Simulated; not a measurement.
# YOs2 (P6_3/mmc): electron–phonon coupling and resistivity, part 3 of 4

The plan: relax YOs2 (P6_3/mmc), check its phonons, and, if the lattice is stable, compute its Eliashberg function and ρ(T).

DFT PBEsol, scalar-relativistic, plane waves, PAW; PAW set soft_1.

So far. Step 3 (Tight relaxation): The largest force is now 4.9e-4 eV/Å and the largest stress component 0.0013 GPa, small enough for phonons. Step 4 (Lattice stability: q 2×2×1, k 4×4×2): Among the solved wavevectors the lowest mode, translations apart, is 62.1 cm⁻¹, so these are real on this k mesh. The relaxed cell has a = 5.250, c = 8.819 Å (conventional setting).

### Step 5. Coupling and resistivity: q 2×2×1, k 4×4×2, scattering 8×8×8

A first run on coarse meshes.

The input, input.yaml:

```yaml
crystal:
  lattice:
    - [5.2496272243, 0.0, 0.0]
    - [-2.6248136122, 4.5463105367, 0.0]
    - [0.0, 0.0, 8.8191827135]
  atoms:
    - { symbol: "Y", position: [0.3333333333, 0.6666666667, 0.4348264912] }
    - { symbol: "Y", position: [0.6666666667, 0.3333333333, 0.5651735088] }
    - { symbol: "Y", position: [0.6666666667, 0.3333333333, 0.9348264912] }
    - { symbol: "Y", position: [0.3333333333, 0.6666666667, 0.0651735088] }
    - { symbol: Os, position: [0.1712512459, 0.3425024919, 0.75] }
    - { symbol: Os, position: [0.1712512459, 0.8287487541, 0.75] }
    - { symbol: Os, position: [0.3425024919, 0.1712512459, 0.25] }
    - { symbol: Os, position: [0.8287487541, 0.6574975081, 0.25] }
    - { symbol: Os, position: [0.6574975081, 0.8287487541, 0.75] }
    - { symbol: Os, position: [0.0, 0.0, 0.0] }
    - { symbol: Os, position: [0.8287487541, 0.1712512459, 0.25] }
    - { symbol: Os, position: [0.0, 0.0, 0.5] }
kpoints:
  mp_grid: { grid: [4, 4, 2] }
hamiltonian:
  xc: pbesol
  pseudopotentials: { kind: paw, paw: { folder: soft_1 }, xc_functional: pbe }
scf:
  occupations: { method: methfessel_paxton, width: 0.2 }
output:
  eigenvalues: true
phonons:
  method: dfpt
  qmesh: [2, 2, 1]
  temperatures: { t_max: 1000, t_step: 50 }
  qpath:
    path:
      - [[0.0, 0.0, 0.0], [0.5, 0.0, 0.0], [0.33333333, 0.33333333, 0.0], [0.0, 0.0, 0.0], [0.0, 0.0, 0.5], [0.5, 0.0, 0.5], [0.33333333, 0.33333333, 0.5], [0.0, 0.0, 0.5]]
      - [[0.5, 0.0, 0.5], [0.5, 0.0, 0.0]]
      - [[0.33333333, 0.33333333, 0.5], [0.33333333, 0.33333333, 0.0]]
    npoints: 10
  electrical_resistivity:
    mesh: [8, 8, 8]
    temperatures: [20.0, 50.0, 80.0, 100.0, 150.0, 200.0, 273.0, 300.0, 400.0, 500.0, 600.0, 800.0]
  superconductivity: { mesh: [8, 8, 8], eliashberg_equations: false }
  electron_occupations: "off"
```

Launch:

```console
$ dft run input.yaml --threads 8 --pin off --max-ram 20480MiB --backend cpu --events-out ev --progress --plain --runs-dir out
```

Numbers of over 12 decimals in the logs are rounded to 6 here.

The log of the run:

```text
[...]
Crystal: 12 atoms, lattice volume = 210.482 Å³
Basis set: ecut = 420 eV, 4115 PW (Γ), exchange–correlation on 72×72×120 points (8 copies of the dense FFT grid, shifted against one another)
Bands: 104, of which v1, the nominal top of the filled ones, is band 86 counted from 1 (85 counted from 0)
Symmetry: 24 space group operations
k-points: 8 of 32
[...]
SCF iter   1: F=—  HF=-105215.059980 eV  |F-HF|=—  |Δ(HF+E_count)|=         —  Δρ=1.30e-1  dr2=8.55e1  ethr=3.10e-3  ⟨swp⟩=4.8  Hψ=2619  notcnv=0
[...]
SCF iter  12: F=-105202.342435 eV  HF=-105202.342435 eV  |F-HF|=2.91e-11  |Δ(HF+E_count)|=  7.28e-11  S|Δr|=    0.00e0  Δρ=1.62e-8  dr2=6.21e-13  ethr=1.00e-12  ⟨swp⟩=12.6  Hψ=3703  notcnv=0
SCF 1 converged in 12 iterations: F = -105202.342435 eV  dr2 = 6.21e-13
[...]
SCF iter   1: F=—  HF=-105215.059980 eV  |F-HF|=—  |Δ(HF+E_count)|=         —  Δρ=1.30e-1  dr2=8.55e1  ethr=3.10e-3  ⟨swp⟩=4.8  Hψ=2619  notcnv=0
[...]
SCF iter  12: F=-105202.342435 eV  HF=-105202.342435 eV  |F-HF|=1.46e-11  |Δ(HF+E_count)|=  7.28e-11  S|Δr|=    0.00e0  Δρ=1.61e-8  dr2=6.27e-13  ethr=1.00e-12  ⟨swp⟩=2.1  Hψ=1496  notcnv=0
SCF 2 converged in 12 iterations: F = -105202.342435 eV  dr2 = 6.27e-13
[...]
SCF converged after 12 iterations
[...]
Free energy (F): -105202.342435 eV
[...]
Internal energy: -105202.327907 eV  (E = F + TS)
E sigma→0 (E₀):  -105202.338803 eV
Entropy (-TS):   -0.014529 eV (-1.211 meV/atom)
Fermi energy:    19.351919 eV
[...]
--- Band table (eV; the first three rows and the last of 8) ---
  k-point 0: bands = [... 82 lower, 19.4007, 19.4257, 19.4843, 19.5267, 19.5267, 19.5731, 19.8168, 20.0045, ... 14 higher]
  k-point 1: bands = [... 82 lower, 19.4066, 19.4066, 19.4981, 19.4981, 19.7756, 19.7756, 19.7756, 19.7756, ... 14 higher]
  k-point 2: bands = [... 82 lower, 18.8524, 19.1476, 19.6034, 19.6498, 19.6788, 19.7731, 19.8216, 20.0052, ... 14 higher]
  k-point 7: bands = [... 82 lower, 18.4573, 18.4573, 18.7601, 18.7601, 19.2740, 19.2740, 19.6428, 19.6428, ... 14 higher]
[...]
ASR residual: 1.328e-5 → 0.000e0 eV/Å²; symmetrization residual: 1.859e-7 eV/Å²
[...]
--- Phonons (arbitrary-q DFPT): 2 irreducible q on the 2×2×1 mesh ---
[...]
interpolated dispersion: 93 rows × 36 modes
[...]
--- Electrical resistivity: potentials and phonons of a 2×2×1 supercell ---
  scattering by harmonic phonons alone, with no dipole-dipole term; scattering by other electrons, impurities, surfaces and spin disorder is left out, and so is spin–orbit coupling
  the resistivity is that of a variational response, whose dependence on the energy is improved iteratively
  at the Fermi level of each mesh (of a tensor a third of its trace):
           mesh   spin    states/(eV spin)  plasma energy (eV)         λ      λ_tr    ħω_log (meV)
          8×8×8                     6.2134              3.9369    0.8670    0.8609          13.114
          4×4×4                     5.9429              4.1007    0.8117    0.8223          13.462
  resistivity on the deck's mesh, µΩ·cm:
     T (K)       trace/3  mesh converged            xx            yy            zz    lowest order   relaxation time
     20.00     1.4937e-1              no     1.7361e-1     1.7361e-1     1.0091e-1       2.7939e-1         1.5391e-1
     50.00      4.8721e0              no      5.8731e0      5.8731e0      2.8703e0        5.9997e0          4.9612e0
     80.00      1.3379e1              no      1.6178e1      1.6178e1      7.7815e0        1.4652e1          1.3645e1
    100.00      1.9216e1              no      2.3245e1      2.3245e1      1.1158e1        2.0517e1          1.9603e1
    150.00      3.3238e1              no      4.0217e1      4.0217e1      1.9280e1        3.4837e1          3.3910e1
    200.00      4.6609e1              no      5.6401e1      5.6401e1      2.7024e1        4.8713e1          4.7553e1
    273.00      6.5263e1              no      7.8977e1      7.8977e1      3.7835e1        6.8306e1          6.6597e1
    300.00      7.1918e1              no      8.7025e1      8.7025e1      4.1705e1        7.5357e1          7.3395e1
    400.00      9.5572e1              no      1.1556e2      1.1556e2      5.5590e1        1.0055e2          9.7586e1
    500.00      1.1771e2              no      1.4209e2      1.4209e2      6.8942e1        1.2440e2          1.2025e2
    600.00      1.3876e2              no      1.6713e2      1.6713e2      8.2021e1        1.4715e2          1.4179e2
    800.00      1.7875e2              no      2.1411e2      2.1411e2      1.0804e2        1.9025e2          1.8272e2
  mean free path at 20 K (of a tensor a third of its trace): 1216 nm by what each carries, 817 by the Fermi surface alone
  Hall coefficient in a weak field at 20 K (a third of the trace): 1.444e-10 m³/C (how far it moves between the two finest meshes is not known); by each state's relaxation time: 1.462e-10 m³/C; by a constant relaxation time: 4.763e-11 m³/C
[...]
the resistivity times a path that all electrons share, by the Fermi surface of the deck's mesh alone (a third of the trace): 1.255e-15 Ω·m²
  not converged in the mesh (λ; λ_tr; the resistivity at 20 K by 3.46 %; the resistivity at 50 K by 4.18 %; the resistivity at 80 K by 5.56 %; the resistivity at 100 K by 5.72 %; the resistivity at 150 K by 6.16 %; the resistivity at 200 K by 6.31 %; the resistivity at 273 K by 7.02 %; the resistivity at 300 K by 7.29 %; the resistivity at 400 K by 8.57 %; the resistivity at 500 K by 9.39 %; the resistivity at 600 K  [...]
  vibrations of 4 cells: unjudged by the run; compare a larger repeat
  the changes of the potential over all sites missed a rigid shift's by 0.00 % (the site terms' by 0.03 %)
  between the force constants' wavevectors the phonons are obtained by Fourier interpolation alone: phonons.electron_occupations is off
--- Superconductivity: potentials and phonons of a 2×2×1 supercell ---
  pairing by harmonic phonons, in the closed forms alone; spin fluctuations are left out, and so is spin–orbit coupling
           mesh         λ    ħω_log (meV)  μ* declared at (meV)
          8×8×8    0.8670          13.114               14.493
          4×4×4    0.8117          13.462               14.687
  λ by the species' shares of the modes' patterns: Y 0.1801, Os 0.6869
  transition temperature on the deck's mesh (K), isotropic and anisotropic, restricted to the Fermi surface (FSR) and over the full bandwidth (FBW), and the last with the density of states resolved in a narrower window:
        μ*   McMillan   Allen–Dynes      iso. FSR      iso. FBW    aniso. FSR    aniso. FBW  narrow window
      0.08      9.327         9.823             -             -             -             -              -
      0.10      8.334         8.738             -             -             -             -              -
      0.12      7.372         7.700             -             -             -             -              -
      0.13      6.904         7.199             -             -             -             -              -
      0.14      6.446         6.710             -             -             -             -              -
      0.16      5.562         5.773             -             -             -             -              -
      0.20      3.944         4.074             -             -             -             -              -
  not judged without the Eliashberg equations: between neighbouring meshes, the two finest first, λ moves by 6.37 %
  vibrations of 4 cells: unjudged by the run; compare a larger repeat
[...]
```

Run time: 6.2 min. Hardware: 8 threads of Arm Neoverse V2, shared host; peak memory 5.4 GiB; 43 min of CPU time.

This step gave:

```yaml
resistivity_at_300_k: 71.92 μΩ cm, mean of the axes
coupling_constant_lambda: 0.867
density_of_states_at_the_fermi_level: 6.213 states/eV a spin and cell
log_mean_phonon_energy_omega_log: 13.11 meV
transport_coupling_constant_lambda_tr: 0.8778, 0.8778, 0.8269 (xx, yy, zz)
drude_plasma_energy: 3.405, 3.405, 4.828 eV (xx, yy, zz)
resistivity_times_mean_free_path: 15.42, 15.42, 6.817 × 10⁻¹⁶ Ω m² (xx, yy, zz)
second_moment_phonon_energy_omega: 14.49 meV
```

Phonon-limited, linearised Boltzmann equation on a 8x8x8 mesh. Table of resistivity by temperature; values in μΩ cm:

| temperature (K) | along x | along z |
| --- | --- | --- |
| 20 | 0.174 | 0.101 |
| 50 | 5.87 | 2.87 |
| 80 | 16.2 | 7.78 |
| 100 | 23.2 | 11.2 |
| 150 | 40.2 | 19.3 |
| 200 | 56.4 | 27.0 |
| 273 | 79.0 | 37.8 |
| 300 | 87.0 | 41.7 |
| 400 | 116 | 55.6 |
| 500 | 142 | 68.9 |
| 600 | 167 | 82.0 |
| 800 | 214 | 108 |

By its own test the run is not converged in the mesh. λ = 0.867 and 71.9 μΩ cm at 300 K. The run's own test puts 7 % between its two finest meshes on the component of the resistivity at 300 K that moves most, so it is not converged.

### Step 6. Resistivity: q 3×3×1, k 6×6×3, scattering 8×8×8

The next rung changes the q mesh, which sets the reach of the force constants and couplings; the k mesh of the density and its response; the phonon self-energy between the q points, now taken in.

input.yaml, as its differences from that of step 5:

```diff
@@ -19,3 +19,3 @@
 kpoints:
-  mp_grid: { grid: [4, 4, 2] }
+  mp_grid: { grid: [6, 6, 3] }
 hamiltonian:
@@ -29,3 +29,3 @@
   method: dfpt
-  qmesh: [2, 2, 1]
+  qmesh: [3, 3, 1]
   temperatures: { t_max: 1000, t_step: 50 }
@@ -40,3 +40,2 @@
     temperatures: [20.0, 50.0, 80.0, 100.0, 150.0, 200.0, 273.0, 300.0, 400.0, 500.0, 600.0, 800.0]
-  superconductivity: { mesh: [8, 8, 8], eliashberg_equations: false }
-  electron_occupations: "off"
+  superconductivity: { mesh: [8, 8, 8] }
```

The log of the run:

```text
[...]
Crystal: 12 atoms, lattice volume = 210.482 Å³
Basis set: ecut = 420 eV, 4115 PW (Γ), exchange–correlation on 72×72×120 points (8 copies of the dense FFT grid, shifted against one another)
Bands: 104, of which v1, the nominal top of the filled ones, is band 86 counted from 1 (85 counted from 0)
Symmetry: 24 space group operations
k-points: 14 of 108
[...]
SCF iter   1: F=—  HF=-105215.071285 eV  |F-HF|=—  |Δ(HF+E_count)|=         —  Δρ=1.30e-1  dr2=8.73e1  ethr=3.10e-3  ⟨swp⟩=4.9  Hψ=4599  notcnv=0
[...]
SCF iter  11: F=-105202.261778 eV  HF=-105202.261778 eV  |F-HF|=2.91e-11  |Δ(HF+E_count)|=  7.28e-11  S|Δr|=    0.00e0  Δρ=4.66e-8  dr2=5.28e-12  ethr=1.00e-12  ⟨swp⟩=12.5  Hψ=7494  notcnv=0
SCF 1 converged in 11 iterations: F = -105202.261778 eV  dr2 = 5.28e-12
[...]
SCF iter   1: F=—  HF=-105215.071285 eV  |F-HF|=—  |Δ(HF+E_count)|=         —  Δρ=1.30e-1  dr2=8.73e1  ethr=3.10e-3  ⟨swp⟩=4.9  Hψ=4599  notcnv=0
[...]
SCF iter  11: F=-105202.261778 eV  HF=-105202.261778 eV  |F-HF|=0.00e0  |Δ(HF+E_count)|=  7.28e-11  S|Δr|=    0.00e0  Δρ=4.68e-8  dr2=5.48e-12  ethr=1.00e-12  ⟨swp⟩=2.0  Hψ=3625  notcnv=0
SCF 2 converged in 11 iterations: F = -105202.261778 eV  dr2 = 5.48e-12
[...]
SCF converged after 11 iterations
[...]
Free energy (F): -105202.261778 eV
[...]
Internal energy: -105202.223739 eV  (E = F + TS)
E sigma→0 (E₀):  -105202.252268 eV
Entropy (-TS):   -0.038039 eV (-3.170 meV/atom)
Fermi energy:    19.388494 eV
Step filling:    the computed levels leave a gap of 0.0000 eV = 0.0 smearing widths at the electron count; against every level under it full and every level over it empty, smearing changes F+E_penalty+E_count by -24.756 meV and its σ→0 estimate by -15.246 meV
[...]
--- Band table (eV; the first three rows and the last of 14) ---
  k-point 0: bands = [... 82 lower, 19.4082, 19.4283, 19.4786, 19.5339, 19.5339, 19.5755, 19.8132, 19.9949, ... 14 higher]
  k-point 1: bands = [... 82 lower, 19.4097, 19.4097, 19.4641, 19.5377, 19.7617, 19.7617, 19.8201, 19.8201, ... 14 higher]
  k-point 2: bands = [... 82 lower, 19.0960, 19.4430, 19.4597, 19.6082, 19.7570, 19.7674, 19.8522, 20.0007, ... 14 higher]
  k-point 13: bands = [... 82 lower, 18.4343, 18.6116, 18.6116, 18.8497, 19.0745, 19.0745, 19.7325, 19.7325, ... 14 higher]
[...]
ASR residual: 2.248e-5 → 0.000e0 eV/Å²; symmetrization residual: 5.401e-7 eV/Å²
[...]
--- Phonons (arbitrary-q DFPT): 3 irreducible q on the 3×3×1 mesh ---
[...]
interpolated dispersion: 93 rows × 36 modes
[...]
--- Electrical resistivity: potentials and phonons of a 3×3×1 supercell ---
[...]
at the Fermi level of each mesh (of a tensor a third of its trace):
[...]
8×8×8                     6.2372              3.9486    1.0173    1.0074          11.727
          4×4×4                     5.9883              4.1168    0.9688    0.9720          11.998
  resistivity on the deck's mesh, µΩ·cm:
[...]
20.00     3.0897e-1              no     3.6287e-1     3.6287e-1     2.0116e-1       5.3008e-1         3.2425e-1
     50.00      6.6118e0              no      7.9878e0      7.9878e0      3.8596e0        7.8648e0          6.8012e0
     80.00      1.6490e1              no      1.9955e1      1.9955e1      9.5587e0        1.7878e1          1.6931e1
    100.00      2.3090e1              no      2.7945e1      2.7945e1      1.3382e1        2.4556e1          2.3697e1
    150.00      3.8912e1              no      4.7090e1      4.7090e1      2.2556e1        4.0839e1          3.9909e1
    200.00      5.4118e1              no      6.5491e1      6.5491e1      3.1372e1        5.6716e1          5.5495e1
    273.00      7.5527e1              no      9.1393e1      9.1393e1      4.3796e1        7.9305e1          7.7459e1
    300.00      8.3200e1              no      1.0067e2      1.0067e2      4.8264e1        8.7466e1          8.5337e1
    400.00      1.1047e2              no      1.3354e2      1.3354e2      6.4320e1        1.1668e2          1.1338e2
    500.00      1.3603e2              no      1.6415e2      1.6415e2      7.9773e1        1.4433e2          1.3972e2
    600.00      1.6018e2              no      1.9283e2      1.9283e2      9.4879e1        1.7065e2          1.6462e2
    800.00      2.0612e2              no      2.4670e2      2.4670e2      1.2496e2        2.2037e2          2.1203e2
[...]
vibrations of 9 cells: unjudged by the run; compare a larger repeat
[...]
at the force constants' own smearing the fine mesh and the k-points of their solves give squared frequencies that differ by 47.4 % of the larger at the most, at (0, 0, 0)
--- Superconductivity: potentials and phonons of a 3×3×1 supercell ---
           mesh         λ    ħω_log (meV)  μ* declared at (meV)
          8×8×8    1.0173          11.727               13.376
          4×4×4    0.9688          11.998               13.508
  λ by the species' shares of the modes' patterns: Y 0.1835, Os 0.8338
  with the Fermi level up to 27.3 meV (the hardest mode) off, states and modes as they are: density of states 6.0319 to 8.4990 /eV of one spin and cell, λ 0.9497 to 1.3685
[...]
0.08     10.647        11.398        11.082        11.618        11.508        11.901         11.907
      0.10      9.727        10.352         9.936        10.465        10.380        10.766         10.772
      0.12      8.824         9.342         8.841         9.364         9.302         9.683          9.687
      0.13      8.379         8.851         8.313         8.833         8.782         9.161          9.165
      0.14      7.940         8.369         7.799         8.317         8.276         8.652          8.657
      0.16      7.079         7.433         6.815         7.327         7.305         7.676          7.681
      0.20      5.449         5.684         5.033         5.525         5.541         5.897          5.904
  isotope coefficients −∂ln Tc/∂ln M under μ* = 0.13, the force constants as they are, of the isotropic transitions restricted to the Fermi surface and over the full bandwidth: Y 0.042 and 0.041, Os 0.405 and 0.393
  gaps at the Fermi level over the full bandwidth under μ* = 0.1, 2.692 K: 0.806 to 2.403 meV
[...]
not converged in the mesh (λ): between neighbouring meshes, the two finest first, λ moves by 4.77 % and the anisotropic transition temperature over the full bandwidth at μ* = 0.13 by 2.87 %; converged means that the two finest part by at most 2.00 % and 5.00 %
  vibrations of 9 cells: unjudged by the run; compare a larger repeat
[...]
```

Wall time 22 min (8 threads); peak memory 13 GiB.

This step gave:

```yaml
zero_point_energy: 0.2907 eV/cell
highest_frequency_solved_or_plainly_interpolated: 218 cm⁻¹
debye_temperature_second_moment: 257 K
resistivity_at_300_k: 83.2 μΩ cm, mean of the axes
coupling_constant_lambda: 1.017
density_of_states_at_the_fermi_level: 6.237 states/eV a spin and cell
log_mean_phonon_energy_omega_log: 11.73 meV
transport_coupling_constant_lambda_tr: 1.03, 1.03, 0.9627 (xx, yy, zz)
drude_plasma_energy: 3.418, 3.418, 4.839 eV (xx, yy, zz)
resistivity_times_mean_free_path: 15.31, 15.31, 6.789 × 10⁻¹⁶ Ω m² (xx, yy, zz)
second_moment_phonon_energy_omega: 13.38 meV
```

Solved on the 3×3×1 mesh alone; all other wavevectors are interpolated, and an axis with one point has no dispersion of its own. Phonon branches along the path, in cm⁻¹:

| point | branch 1 | branch 2 | branch 3 | branch 4 | branch 33 | branch 34 | branch 35 | branch 36 |
| --- | --- | --- | --- | --- | --- | --- | --- | --- |
| Γ | 0 | 0 | 0 | 29 | 203 | 203 | 208 | 217 |
| halfway | 34 | 36 | 46 | 64 | 199 | 206 | 209 | 217 |
| M | 42 | 68 | 75 | 77 | 199 | 206 | 207 | 209 |
| halfway | 49 | 67 | 72 | 81 | 199 | 204 | 206 | 208 |
| K | 60 | 60 | 78 | 79 | 200 | 202 | 206 | 206 |
| halfway | 37 | 42 | 51 | 62 | 199 | 205 | 208 | 216 |
| Γ | 0 | 0 | 0 | 29 | 203 | 203 | 208 | 217 |
| halfway | 22 | 22 | 37 | 37 | 201 | 201 | 208 | 215 |
| A | 41 | 41 | 41 | 41 | 196 | 196 | 209 | 209 |
| halfway | 52 | 52 | 64 | 64 | 201 | 201 | 209 | 209 |
| L | 63 | 63 | 86 | 86 | 204 | 204 | 205 | 205 |
| halfway | 65 | 65 | 83 | 83 | 202 | 202 | 205 | 205 |
| H | 69 | 69 | 82 | 82 | 201 | 201 | 204 | 204 |
| halfway | 55 | 55 | 66 | 66 | 204 | 204 | 208 | 208 |
| A | 41 | 41 | 41 | 41 | 196 | 196 | 209 | 209 |
| jump to L | 63 | 63 | 86 | 86 | 204 | 204 | 205 | 205 |
| halfway | 49 | 73 | 75 | 82 | 200 | 204 | 206 | 208 |
| M | 42 | 68 | 75 | 77 | 199 | 206 | 207 | 209 |
| jump to H | 69 | 69 | 82 | 82 | 201 | 201 | 204 | 204 |
| halfway | 64 | 64 | 80 | 83 | 200 | 201 | 205 | 205 |
| K | 60 | 60 | 78 | 79 | 200 | 202 | 206 | 206 |

The Eliashberg function α²F has structure finer than the step of the table below, so its rows give means over 1 meV, whole bins alone (the curve runs from 0.106 to 27.1 meV). Peaks (meV: height): α²F 8.8: 0.465, 10.5: 0.630, 11.2: 0.745, 12.5: 1.16, 14.2: 0.894, 18.6: 0.320, 23.1: 0.220; α²F tr 10.5: 0.642, 11.2: 0.786, 12.5: 1.17, 14.2: 0.939, 18.6: 0.325, 25.0: 0.244.

The Eliashberg function α²F by phonon energy; means over each step:

| phonon energy (meV) | α²F | α²F tr |
| --- | --- | --- |
| 1 | 9.9e-5 | 2.8e-5 |
| 2 | 0.00154 | 6.0e-4 |
| 3 | 0.00644 | 0.00334 |
| 4 | 0.0133 | 0.00923 |
| 5 | 0.0294 | 0.0226 |
| 6 | 0.0859 | 0.0681 |
| 7 | 0.194 | 0.166 |
| 8 | 0.300 | 0.276 |
| 9 | 0.391 | 0.381 |
| 10 | 0.439 | 0.449 |
| 11 | 0.582 | 0.588 |
| 12 | 0.755 | 0.768 |
| 13 | 0.443 | 0.469 |
| 14 | 0.601 | 0.614 |
| 15 | 0.591 | 0.611 |
| 16 | 0.266 | 0.289 |
| 17 | 0.251 | 0.282 |
| 18 | 0.174 | 0.178 |
| 19 | 0.238 | 0.234 |
| 20 | 0.139 | 0.141 |
| 21 | 0.162 | 0.173 |
| 22 | 0.0841 | 0.0878 |
| 23 | 0.140 | 0.115 |
| 24 | 0.150 | 0.139 |
| 25 | 0.167 | 0.185 |
| 26 | 0.148 | 0.147 |

Resistivity, by row:

| T (K) | ρ_xx (μΩ cm) | ρ_yy | ρ_zz | ρ by Ziman's lowest order, mean | ρ by relaxation times, mean | within 2 % of the coarser mesh |
| --- | --- | --- | --- | --- | --- | --- |
| 20 | 0.3629 | 0.3629 | 0.2012 | 0.5301 | 0.3243 | no |
| 50 | 7.988 | 7.988 | 3.86 | 7.865 | 6.801 | no |
| 80 | 19.96 | 19.96 | 9.559 | 17.88 | 16.93 | no |
| 100 | 27.94 | 27.94 | 13.38 | 24.56 | 23.7 | no |
| 150 | 47.09 | 47.09 | 22.56 | 40.84 | 39.91 | no |
| 200 | 65.49 | 65.49 | 31.37 | 56.72 | 55.5 | no |
| 273 | 91.39 | 91.39 | 43.8 | 79.31 | 77.46 | no |
| 300 | 100.7 | 100.7 | 48.26 | 87.47 | 85.34 | no |
| 400 | 133.5 | 133.5 | 64.32 | 116.7 | 113.4 | no |
| 500 | 164.2 | 164.2 | 79.77 | 144.3 | 139.7 | no |
| 600 | 192.8 | 192.8 | 94.88 | 170.7 | 164.6 | no |
| 800 | 246.7 | 246.7 | 125 | 220.4 | 212 | no |

[end of part 3 of 4]

[Logs are printed without paths, hosts, clocks, repeated set-up lines and the standing remarks that a program may print on its own settings, such as how far it seeks lower states.]

[Hosts, paths, dates, database ids (printed as entryN), source tags and the programs' standing remarks are cut or masked in the printed files.]
